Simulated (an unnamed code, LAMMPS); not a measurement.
## Gaps and forces of amorphous 37HfO2-63TiO2 (mol %) (90 atoms) up the ladder of functionals

Aim: see how levels and forces of amorphous 37HfO2-63TiO2 (mol %) (90 atoms) change from semilocal to hybrid functionals, and at what cost.

Main program and level: unnamed code; Kohn-Sham DFT, PBE, PAW (set soft_2), plane waves.

## Step 1: The starting structure

The cell holds 90 atoms: 11 Hf, 19 Ti and 60 O. Its edges and angles: a = 10.556 Å, b = 10.556 Å, c = 10.556 Å, α = 90.0°, β = 90.0°, γ = 90.0°. 90 atoms (11 Zr, 19 Ti, 60 O) placed at random at 4.16 g/cm³, melted at 5000 K for 10 ps at fixed volume with the Morse and Coulomb pair potential with partial charges (Pedone, Malavasi, Menziani, Cormack and Segre, J. Phys. Chem. B 110, 11780 (2006)). Quenched from 5000 K to 300 K at 200 K/ps and fixed volume, held 10 ps at zero pressure, then minimised at fixed cell. Then Zr was replaced by Hf and the cell scaled by 1.008 (the potential has no terms for the new elements, so the cell is a start for a DFT relaxation).

Before any run, some limits are plain. The quench rate of 200 K/ps is many orders above laboratory rates, so the cell is likely richer in defects and strain than a real sample. The network of bonds at the start is that of the classical potential that made the cell, and needn't be the one that DFT or experiment would give. Sampling is at Γ alone, for a cell whose shortest periodic width is 11 Å. No spin–orbit coupling is included, so levels derived from the heavy atoms are approximate.

## Step 2: Making the structure

A classical potential makes the cell.

This step: classical MD, Morse and Coulomb pair potential with partial charges (Pedone, Malavasi, Menziani, Cormack and Segre, J. Phys. Chem. B 110, 11780 (2006)) (LAMMPS 22 Jul 2025 - Update 4).

Contents of in.lmp:

```
# melt-quench of Zr11Ti19O60
units metal
atom_style charge
boundary p p p
region box block 0 10.4712 0 10.4712 0 10.4712
create_box 3 box
mass 1 91.2240   # Zr
mass 2 47.8670   # Ti
mass 3 15.9990   # O
create_atoms 1 random 11 265289 NULL overlap 1.5 maxtry 2000
create_atoms 2 random 19 265296 NULL overlap 1.5 maxtry 2000
create_atoms 3 random 60 265303 NULL overlap 1.5 maxtry 2000
pair_style hybrid/overlay pedone 5.5 coul/long 8.0
pair_coeff * * coul/long
pair_coeff 1 3 pedone 0.206237 2.479675 2.436997 1   # Zr-O
pair_coeff 2 3 pedone 0.024235 2.254703 2.708943 1   # Ti-O
pair_coeff 3 3 pedone 0.042395 1.379316 3.618701 22   # O-O
set type 1 charge 2.4
set type 2 charge 2.4
set type 3 charge -1.2
kspace_style pppm 1.0e-4
neigh_modify delay 0 every 1 check yes
thermo_style custom step time temp pe press density
thermo_modify norm yes
timestep 0.002
thermo 100
min_style cg
minimize 1e-4 1e-4 200 2000
reset_timestep 0
velocity all create 5000 265290 mom yes dist gaussian
fix lim all nve/limit 0.05
fix lan all langevin 5000 5000 0.2 265291 zero yes
thermo 500
run 1000 post no
# [... 10 lines left out ...]
thermo 1666
fix md all npt temp 300 300 0.2 iso 0 0 2
run 5000 post no
unfix md
thermo 100
min_style cg
minimize 0 1e-3 2000 20000
write_dump all custom glass.dump id type xs ys zs modify sort id
```

The run is started by

```console
lmp -in in.lmp -log none -nocite
```

Numbers of over 12 decimals in the logs are rounded to 6 here.

Log:

```text
LAMMPS (22 Jul 2025 - Update 4)
Created orthogonal box = (0 0 0) to (10.4712 10.4712 10.4712)
Created 11 atoms
Created 19 atoms
Created 60 atoms
PPPM initialization ...
  G vector (1/distance) = 0.38609715
  grid = 12 12 12
  estimated relative force accuracy = 5.7955325e-05
   Step          Time           Temp          PotEng         Press         Density
         0   0              0             -3.08862        995973.45      4.1550545
        91   0.182          0             -15.267218      21875.162      4.1550545
91 steps with 90 atoms
Minimization stats:
  Stopping criterion = energy tolerance
  Energy initial, next-to-last, final =
     -3.08862002033879  -15.2659058471392  -15.2672178545221
  Force two-norm initial, final = 324.07672 2.4607391
  Iterations, force evaluations = 91 128
   Step          Time           Temp          PotEng         Press         Density
[... 12 lines left out ...]
[... 1 line left out ...]
5000 steps with 90 atoms
   Step          Time           Temp          PotEng         Press         Density
[... 12 lines left out ...]
11750 steps with 90 atoms
   Step          Time           Temp          PotEng         Press         Density
[... 3 lines left out ...]
     21658   43.316         317.26757     -15.345354      9550.9175      4.1827882
     22750   45.5           319.84252     -15.333978     -10303.821      4.1537809
5000 steps with 90 atoms
   Step          Time           Temp          PotEng         Press         Density
     22750   45.5           319.84252     -15.333978     -10303.834      4.1537809
     22763   45.526         319.84252     -15.37858      -7227.9479      4.1537809
13 steps with 90 atoms
Minimization stats:
  Stopping criterion = linesearch alpha is zero
  Energy initial, next-to-last, final =
     -15.3339777117594   -15.378579567315   -15.378579567315
  Force two-norm initial, final = 13.53572 0.57453949
  Iterations, force evaluations = 13 59
```

## Step 3: Plane-wave single point

This run is the reference for what follows, at a cutoff of 420 eV.

Contents of input.yaml:

```yaml
crystal:
  lattice:
    - [10.55605, 0.0, 0.0]
    - [0.0, 10.55605, 0.0]
    - [0.0, 0.0, 10.55605]
  atoms:
    - { symbol: Hf, position: [0.84228, 0.28704, 0.45938] }
    - { symbol: Hf, position: [0.09362, 0.2097, 0.65067] }
    - { symbol: Hf, position: [0.23985, 0.33914, 0.15207] }
    - { symbol: Hf, position: [0.86799, 0.94935, 0.60693] }
    - { symbol: Hf, position: [0.97936, 0.11544, 0.15379] }
    - { symbol: Hf, position: [0.91969, 0.4, 0.95366] }
    - { symbol: Hf, position: [0.07503, 0.77602, 0.68858] }
    - { symbol: Hf, position: [0.29655, 0.64065, 0.25031] }
    - { symbol: Hf, position: [0.3275, 0.98557, 0.14796] }
    - { symbol: Hf, position: [0.72589, 0.61856, 0.67518] }
    - { symbol: Hf, position: [0.74521, 0.06937, 0.93487] }
    - { symbol: Ti, position: [0.59422, 0.32017, 0.05727] }
    - { symbol: Ti, position: [0.60045, 0.72486, 0.35652] }
    - { symbol: Ti, position: [0.54368, 0.41332, 0.35242] }
    - { symbol: Ti, position: [0.59017, 0.06266, 0.60657] }
    - { symbol: Ti, position: [0.6995, 0.76223, 0.08545] }
    - { symbol: Ti, position: [0.09251, 0.9965, 0.89498] }
    - { symbol: Ti, position: [0.41325, 0.40086, 0.64748] }
    - { symbol: Ti, position: [0.37552, 0.14977, 0.86964] }
    - { symbol: Ti, position: [0.15084, 0.47578, 0.76659] }
    - { symbol: Ti, position: [0.31537, 0.08738, 0.40913] }
    - { symbol: Ti, position: [0.02315, 0.69123, 0.02117] }
    - { symbol: Ti, position: [0.09351, 0.51056, 0.45124] }
    - { symbol: Ti, position: [0.41198, 0.73644, 0.60827] }
    - { symbol: Ti, position: [0.09281, 0.84527, 0.3519] }
    - { symbol: Ti, position: [0.83224, 0.49922, 0.23708] }
    - { symbol: Ti, position: [0.65958, 0.03589, 0.27479] }
    - { symbol: Ti, position: [0.42475, 0.57357, 0.95227] }
    - { symbol: Ti, position: [0.49418, 0.86647, 0.86852] }
    - { symbol: Ti, position: [0.71199, 0.35145, 0.73544] }
    - { symbol: O, position: [0.31652, 0.52153, 0.09205] }
    - { symbol: O, position: [0.91984, 0.13978, 0.57216] }
    - { symbol: O, position: [0.48408, 0.57807, 0.31597] }
    - { symbol: O, position: [0.45902, 0.07404, 0.49455] }
    - { symbol: O, position: [0.2353, 0.36006, 0.65485] }
    - { symbol: O, position: [0.26893, 0.17361, 0.2607] }
    - { symbol: O, position: [0.78739, 0.26338, 0.86777] }
    - { symbol: O, position: [0.06016, 0.56157, 0.89615] }
    - { symbol: O, position: [0.3862, 0.98934, 0.95687] }
    - { symbol: O, position: [0.49482, 0.04982, 0.22969] }
    - { symbol: O, position: [0.77074, 0.07734, 0.13727] }
    - { symbol: O, position: [0.58297, 0.46617, 0.69474] }
    - { symbol: O, position: [0.01252, 0.85232, 0.50616] }
    - { symbol: O, position: [0.94219, 0.06324, 0.95903] }
    - { symbol: O, position: [0.7173, 0.41592, 0.35118] }
    - { symbol: O, position: [0.46772, 0.78571, 0.45437] }
    - { symbol: O, position: [0.0349, 0.34021, 0.7952] }
    - { symbol: O, position: [0.09535, 0.58303, 0.63366] }
    - { symbol: O, position: [0.7582, 0.37739, 0.09503] }
    - { symbol: O, position: [0.80406, 0.42575, 0.60528] }
    - { symbol: O, position: [0.50763, 0.34048, 0.20345] }
    - { symbol: O, position: [0.55991, 0.74217, 0.71553] }
    - { symbol: O, position: [0.37719, 0.57122, 0.59133] }
    - { symbol: O, position: [0.26594, 0.80814, 0.65491] }
    - { symbol: O, position: [0.49513, 0.99268, 0.7422] }
    - { symbol: O, position: [0.19882, 0.11395, 0.52215] }
    - { symbol: O, position: [0.45956, 0.35511, 0.4828] }
    - { symbol: O, position: [0.66031, 0.85848, 0.24875] }
    - { symbol: O, position: [0.58016, 0.17253, 0.97235] }
    - { symbol: O, position: [0.66921, 0.21709, 0.63323] }
    - { symbol: O, position: [0.94245, 0.53687, 0.10213] }
    - { symbol: O, position: [0.70471, 0.16425, 0.37391] }
    - { symbol: O, position: [0.30806, 0.50293, 0.83356] }
    - { symbol: O, position: [0.0351, 0.35512, 0.51109] }
    - { symbol: O, position: [0.12596, 0.72524, 0.1597] }
    - { symbol: O, position: [0.0572, 0.29351, 0.06898] }
    - { symbol: O, position: [0.38508, 0.79692, 0.17309] }
    - { symbol: O, position: [0.57693, 0.66473, 0.01478] }
    - { symbol: O, position: [0.93844, 0.25081, 0.28936] }
    - { symbol: O, position: [0.6869, 0.66148, 0.48784] }
    - { symbol: O, position: [0.20213, 0.11622, 0.81308] }
    - { symbol: O, position: [0.24153, 0.94032, 0.33069] }
    - { symbol: O, position: [0.86453, 0.76813, 0.03496] }
    - { symbol: O, position: [0.79334, 0.50854, 0.83375] }
    - { symbol: O, position: [0.43758, 0.25446, 0.7499] }
    - { symbol: O, position: [0.21019, 0.45994, 0.31275] }
    - { symbol: O, position: [0.72355, 0.63644, 0.21987] }
    - { symbol: O, position: [0.32627, 0.24177, 0.00631] }
    - { symbol: O, position: [0.94904, 0.53877, 0.35994] }
    - { symbol: O, position: [0.14869, 0.01999, 0.06665] }
    - { symbol: O, position: [0.98756, 0.95389, 0.26944] }
    - { symbol: O, position: [0.64016, 0.89693, 0.96984] }
    - { symbol: O, position: [0.02641, 0.97042, 0.72989] }
    - { symbol: O, position: [0.52867, 0.43306, 0.95408] }
    - { symbol: O, position: [0.74718, 0.0053, 0.75131] }
    - { symbol: O, position: [0.87145, 0.75634, 0.6896] }
    - { symbol: O, position: [0.69651, 0.9538, 0.51085] }
    - { symbol: O, position: [0.17054, 0.68653, 0.39898] }
    - { symbol: O, position: [0.38552, 0.73544, 0.89071] }
    - { symbol: O, position: [0.08753, 0.81347, 0.89609] }
kpoints:
  mp_grid: { grid: [1, 1, 1] }
hamiltonian:
  xc: pbe
scf:
  occupations: { method: fermi_dirac, width: 0.025 }
output:
  forces: true
  stress: true
  populations: true
  dos:
    method: { smearing: { sigma: 0.08 } }
    de: 0.1
    projected: { site_lists: { Hf: [Hf], O: [O], Ti: [Ti] } }
  eigenvalues: true
  write_density: true
  write_potential: true
  volumetric_format: npy
```

The run is started by

```console
dft run input.yaml --threads 4 --pin off --max-ram 8192MiB --backend cpu --events-out ev --progress --plain --runs-dir out
```

Log:

```text
Engine: dft, x86_64-unknown-linux-gnu
Pseudopotentials: kind: paw
Pseudopotential: Hf, paw, valence charge 26, recommended cutoff 420 eV (normal), Hf.paw
Pseudopotential: Ti, paw, valence charge 12, recommended cutoff 420 eV (normal), Ti.paw
Pseudopotential: O, paw, valence charge 6, recommended cutoff 420 eV (normal), O.paw
[... 5 lines on functional and potentials left out ...]
Crystal: 90 atoms, lattice volume = 1176.263 Å³
Basis set: ecut = 420 eV, 22983 PW (Γ), exchange–correlation on 144×144×144 points (8 copies of the dense FFT grid, shifted against one another)
Bands: 527, of which v1, the nominal top of the filled ones, is band 437 counted from 1 (436 counted from 0)
Symmetry: 1 space group operations
Space group: P1 (ITA 1), of the structure as read, at distance tolerance 1.1e-4 Å
k-points: 1
[... 7 lines on functional and potentials left out ...]
Initial density: superposition of atomic densities (neutral atoms: chi_scale 0, normalization atom), corrected by the library's trained network
Initial wavefunctions: pseudopotential atomic-orbital guess
Functional: x = pbe(κ = 0.804, μ = 0.219515), c = pbe(β = 0.066725)
SCF iter   1: F=—  HF=-254598.359766 eV  |F-HF|=—  |Δ(HF+E_count)|=         —  Δρ=4.73e-3  dr2=3.00e-1  ethr=1.77e-3  ⟨swp⟩=4.0  Hψ=1690  notcnv=0  defer=45
preconditioner: auto → Resta (q_TF=auto, 2.597 Å⁻¹)  ε∞=6.9  [insulator: Δε(μ)=2.375 eV  Ē_g=11.262 eV  σ=0.025 eV  W_gap=1.00  n_scr=364 (ndim 8)  ℏωp=27.3 eV  f_vac=0.112  D(μ)=0.00/eV (n_scr^D=0)  ε∞_Penn≈6.9]
SCF iter   2: F=—  HF=-254598.342674 eV  |F-HF|=—  |Δ(HF+E_count)|=   1.71e-2  Δρ=2.47e-3  dr2=6.00e-2  ethr=3.43e-5  ⟨swp⟩=2.0  Hψ=937  notcnv=0  defer=77
SCF iter   3: F=—  HF=-254598.340186 eV  |F-HF|=—  |Δ(HF+E_count)|=   2.49e-3  Δρ=1.22e-3  dr2=2.35e-2  ethr=6.87e-6  ⟨swp⟩=3.0  Hψ=737  notcnv=0  defer=77
SCF iter   4: F=—  HF=-254598.339077 eV  |F-HF|=—  |Δ(HF+E_count)|=   1.11e-3  Δρ=5.15e-4  dr2=4.66e-3  ethr=2.69e-6  ⟨swp⟩=3.0  Hψ=731  notcnv=0  defer=77
SCF iter   5: F=—  HF=-254598.338654 eV  |F-HF|=—  |Δ(HF+E_count)|=   4.24e-4  Δρ=2.69e-4  dr2=9.82e-4  ethr=5.33e-7  ⟨swp⟩=2.0  Hψ=861  notcnv=0  defer=77
SCF iter   6: F=—  HF=-254598.338718 eV  |F-HF|=—  |Δ(HF+E_count)|=   6.41e-5  Δρ=1.34e-4  dr2=2.67e-4  ethr=1.12e-7  ⟨swp⟩=2.0  Hψ=810  notcnv=0  defer=77
SCF iter   7: F=—  HF=-254598.338762 eV  |F-HF|=—  |Δ(HF+E_count)|=   4.46e-5  Δρ=6.12e-5  dr2=5.36e-5  ethr=3.05e-8  ⟨swp⟩=2.0  Hψ=835  notcnv=0  defer=77
SCF iter   8: F=—  HF=-254598.341174 eV  |F-HF|=—  |Δ(HF+E_count)|=   2.41e-3  Δρ=2.90e-5  dr2=1.20e-5  ethr=6.14e-9  ⟨swp⟩=2.0  Hψ=952  notcnv=0  defer=77
SCF iter   9: F=—  HF=-254598.341181 eV  |F-HF|=—  |Δ(HF+E_count)|=   6.97e-6  Δρ=1.89e-5  dr2=4.85e-6  ethr=1.37e-9  ⟨swp⟩=2.0  Hψ=887  notcnv=0  defer=77
SCF iter  10: F=—  HF=-254598.341182 eV  |F-HF|=—  |Δ(HF+E_count)|=   8.34e-7  Δρ=9.20e-6  dr2=1.24e-6  ethr=5.55e-10  ⟨swp⟩=2.0  Hψ=867  notcnv=0  defer=77
SCF iter  11: F=—  HF=-254598.341182 eV  |F-HF|=—  |Δ(HF+E_count)|=   1.90e-7  Δρ=3.25e-6  dr2=1.83e-7  ethr=1.42e-10  ⟨swp⟩=2.0  Hψ=717  notcnv=0  defer=77
SCF iter  12: F=—  HF=-254598.341182 eV  |F-HF|=—  |Δ(HF+E_count)|=   1.31e-7  Δρ=2.59e-6  dr2=1.02e-7  ethr=1.14e-11  ⟨swp⟩=13.0  Hψ=3782  notcnv=0
SCF iter  13: F=-254598.341182 eV  HF=-254598.341182 eV  |F-HF|=1.92e-8  |Δ(HF+E_count)|=   3.65e-8  Δρ=1.61e-6  dr2=3.57e-8  ethr=1.14e-11  ⟨swp⟩=7.0  Hψ=2977  notcnv=0
SCF 1 converged in 13 iterations: F = -254598.341182 eV  dr2 = 3.57e-8
  greatest PAW one-centre occupation: 0.999 electrons in one spin orbital (limit 2), on the Ti atom at site 19 (counted from 0), in its partial waves of l = 0
SCF converged after 13 iterations
Free energy (F): -254598.341182 eV
Harris-Foulkes:  -254598.341182 eV  (|F-HF|=1.92e-8)
Internal energy: -254598.341182 eV  (E = F + TS)
E sigma→0 (E₀):  -254598.341182 eV
Fermi energy:    9.474208 eV
--- Per-component energies (eV) ---
  E_band       = -6636.050136
  E_kinetic    = 20235.318835
  E_local      = -120105.024056  (includes V_loc(G=0)·N_el)
  E_nonlocal   = -10739.438585
  E_hartree    = 52231.811946
  E_xc         = -9564.241724
  E_vxc        = -10871.595822  (∫ρ·V_xc dr)
  E_paw        = -105529.830594  (= ΣΔE_a)
  E_vpaw       = 10380.912766  (= ΣTr[D̂ρ^β])
  E_aug_tail   = 0.148781  (compensation charges beyond the density's cutoff)
  E_ewald      = -81127.085785
  E_smearing   = -0.000000  (= −TS)
  E_closure    = 0.000000  (closes the sum)
  Σ components = -254598.341182   (vs F -254598.341182, Δ=0.00e0)
--- Forces (eV/Å), atoms counted from 1 ---
  atom   1  Hf     0.17586174    -1.04739684    -1.02044422
  atom   2  Hf     0.12262719     0.09524295    -0.44772757
  atom   3  Hf    -0.78097098    -1.12026010    -0.71122219
  atom   4  Hf    -2.62770330     1.08438359     0.51962751
  atom   5  Hf    -0.82622455    -0.04409572     1.37909472
  atom   6  Hf    -0.93622663     1.03776687    -0.50676390
  atom   7  Hf     1.25741011    -0.55087525     0.46342697
  atom   8  Hf     0.30887373     1.22865851    -0.58601819
  atom   9  Hf     1.38294871    -1.43970435    -0.43170524
  atom  10  Hf    -0.29336851     0.57536281     0.32579884
  atom  11  Hf    -0.87047402     0.22127284    -1.01743444
  atom  12  Ti     1.35881037     0.55493821    -0.60138975
  atom  13  Ti    -0.36621862    -0.84495457     1.23192971
  atom  14  Ti     0.46747151     1.37857893    -0.77183484
[...]
atom  89  O     -0.42081052     0.30795804    -0.19823909
  atom  90  O      0.28332197     0.03223402    -0.86166894
  max |Σ_I F_I| component: 5.42e-5 eV/Å
--- Stress (GPa, compression-positive) ---
       -4.985789      -1.106322      -0.551763
       -1.106322      -3.845234      -0.419692
       -0.551763      -0.419692      -2.657202
  P = ⅓ Tr σ = -3.8294 GPa (-38.294 kbar)
--- Band table (eV) ---
  k-point 0: bands = ["-53.5408", "-53.2446", "-53.2350", "-53.0149", [... 511 levels ...], "13.2180", "13.2573", "13.2715", "13.3459", "13.3794", "13.3881", "13.4208", "13.4465", "13.4682", "13.5024", "13.5295", "13.5677"]
--- Löwdin populations: 90 sites ---
  site symbol       q [e]
     0     Hf     24.5504
     1     Hf     24.4911
     2     Hf     24.4610
[...]
89      O      6.6703
  spilling = 0.003091 (of n_electrons = 874.000000)
```

Elapsed: 25 s, on 4 threads of AMD EPYC 7R13 (Zen 3), shared host; peak memory 1.9 GiB.

The run gave:

* free energy: -254598.3412 eV
* free energy per atom: -2828.8705 eV/atom
* SCF cycles: 13
* pressure: -3.829 GPa
* r.m.s. force component: 0.6272 eV/Å
* longest force: 2.89 eV/Å
* Fermi energy: 9.474 eV
* gap (highest filled to lowest empty level): 2.443 eV
* spilling of the projection: 0.003091

The r.m.s. force component of 0.63 eV/Å and the pressure of -3.8 GPa set the scale for the differences below.

[end of part 1 of 3]

[Logs are printed without paths, hosts, clocks, repeated set-up lines and the standing remarks that a program may print on its own settings, such as how far it seeks lower states.]

[Hosts, paths, dates, database ids (printed as entryN), source tags and the programs' standing remarks are cut or masked in the printed files.]
